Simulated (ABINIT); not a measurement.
PbO (Massicot), treated twice.

Symmetry: Pbcm, No. 57, orthorhombic system. Conventional cell: a = 5.893 Å, b = 5.490 Å, c = 4.753 Å, α = 90.00°, β = 90.00°, γ = 90.00°. Pb has 4 O at 2.22 to 2.48 Å nearest. Nearest to O lie 4 Pb at 2.22 to 2.48 Å. Farther neighbours and most contacts between anions are not listed.

```
Pb O
1.0
     5.89310    0.00000    0.00000
     0.00000    5.49040    0.00000
     0.00000    0.00000    4.75280
Pb O
4 4
Direct
  0.22970 0.98840 0.25000
  0.77030 0.01160 0.75000
  0.22970 0.51160 0.75000
  0.77030 0.48840 0.25000
  0.86530 0.09170 0.25000
  0.13470 0.90830 0.75000
  0.86530 0.40830 0.75000
  0.13470 0.59170 0.25000
```

The cell and positions come from the Crystallography Open Database and are kept as given unless a step says otherwise. Spin-orbit coupling is left out unless a run names it.

The first (ABINIT, G0W0 on LDA, norm-conserving files, 2×2×2 mesh, 157 bands, screening to 106.1 eV, Godby-Needs plasmon pole) moved the gap on the mesh from 2.48 eV to 3.29 eV.

What gap does the second give (ABINIT, evGW on LDA, norm-conserving files, 2×2×2 mesh, 157 bands, screening to 106.1 eV, Godby-Needs plasmon pole, carried to self-consistency)?

3.55 eV, that is +0.26 eV from the first. Updating W too weakens the screening and widens the gap further.

A denser mesh or path gives a starting gap of 2.08 eV: the GW mesh misses a band edge, so its gaps are not the fundamental one.

The 2×2×2 mesh is coarse for this cell, which bears on the long-range parts of exchange and screening.

Wall times in the study that this comes from, which may hold more runs than are used here (ABINIT, LDA, PbO, 8 atoms, cutoff 42 Ha), on shared hosts:

| run | k-mesh | bands | screening cutoff | frequencies | hardware | runs | wall time |
| --- | --- | --- | --- | --- | --- | --- | --- |
| SCF | 4×4×4 | – | – | – | 16 MPI ranks of Arm Neoverse V2 | 1 | 1.7 min |
| states at fixed density | 2×2×2 | 171 | – | – | 8 MPI ranks × 2 threads of Arm Neoverse V2 | 1 | 62 s |
| screening | 2×2×2 | 157 | 3.9 Ha | plasmon pole | 16 MPI ranks of Arm Neoverse V2 | 1 | 70 s |
| G0W0 self-energy | 2×2×2 | 157 | 3.9 Ha | plasmon pole | 16 MPI ranks of Arm Neoverse V2 | 1 | 13 s |
| screening, one cycle | 2×2×2 | 157 | 3.9 Ha | plasmon pole | 16 MPI ranks of Arm Neoverse V2 | 6 | 26 to 48 s each |
| evGW self-energy, one cycle | 2×2×2 | 157 | 3.9 Ha | plasmon pole | 16 MPI ranks of Arm Neoverse V2 | 3 | 2 min each |

Each time is that of one step. Some steps read the files of earlier runs, which need not all be listed here.

[Paths, hosts, dates, memory and timing lines, banners, echoed tables and standing remarks are left out of the program output.]

[Logs are printed without paths, hosts, clocks, repeated set-up lines and the standing remarks that a program may print on its own settings, such as how far it seeks lower states.]

[Runs of the session that timed out or met a known fault of the program may be left out.]

[Hosts, paths, dates, database ids (printed as entryN), source tags and the programs' standing remarks are cut or masked in the printed files.]

[G0W0 gaps are taken among the corrected bands and points alone; a level outside them can change the order at an edge.]

[Where the unnamed code stands beside ABINIT at settings called matched, ABINIT's density can come from a denser mesh and the files from another edition; pairs whose starting gaps differed by over 0.03 eV were left out, so agreement reads better than it is.]
